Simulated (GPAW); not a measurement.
An input for GPAW 26.7.0 (Te2Mo (P6_3/mmc)):

```python
import json
import numpy as np
from gpaw.mpi import world
from gpaw import GPAW

calc = GPAW('gs.gpw').fixed_density(kpts={'size': (6, 6, 2), 'gamma': True},
    nbands=196,
    convergence={'bands': 168},
    txt='nscf.txt')
calc.write('full.gpw', mode='all')
res = {}
kpts = calc.get_ibz_k_points()
res['kpts'] = kpts
res['eigenvalues'] = [calc.get_eigenvalues(kpt=k) for k in range(len(kpts))]
res['n_electrons'] = calc.get_number_of_electrons()

if world.rank == 0:
    with open('result.json', 'w') as f:
        json.dump(res, f, default=lambda x: x.tolist())
```

```sh
mpirun -n 8 gpaw python run.py
```

The stored states that it reads are on a 6×6×2 mesh. Symmetry: P6_3/mmc, No. 194, hexagonal system. Conventional cell: a = 3.518 Å, b = 3.518 Å, c = 13.974 Å, α = 90.00°, β = 90.00°, γ = 120.00°. Nearest to Te lie 3 Mo at 2.72 Å. Mo has 6 Te at 2.72 Å nearest. Farther neighbours and most contacts between anions are not listed.

**Question.** How long will it take on 8 MPI ranks of Arm Neoverse V1, shared host, and how much memory?

It took 57 s; on shared hardware allow 28 s to 1.9 min. Peak host memory was 1.9 GiB.

[Paths, hosts, dates, memory and timing lines, banners, echoed tables and standing remarks are left out of the program output.]

[Logs are printed without paths, hosts, clocks, repeated set-up lines and the standing remarks that a program may print on its own settings, such as how far it seeks lower states.]

[Runs of the session that timed out or met a known fault of the program may be left out.]

[Hosts, paths, dates, database ids (printed as entryN), source tags and the programs' standing remarks are cut or masked in the printed files.]
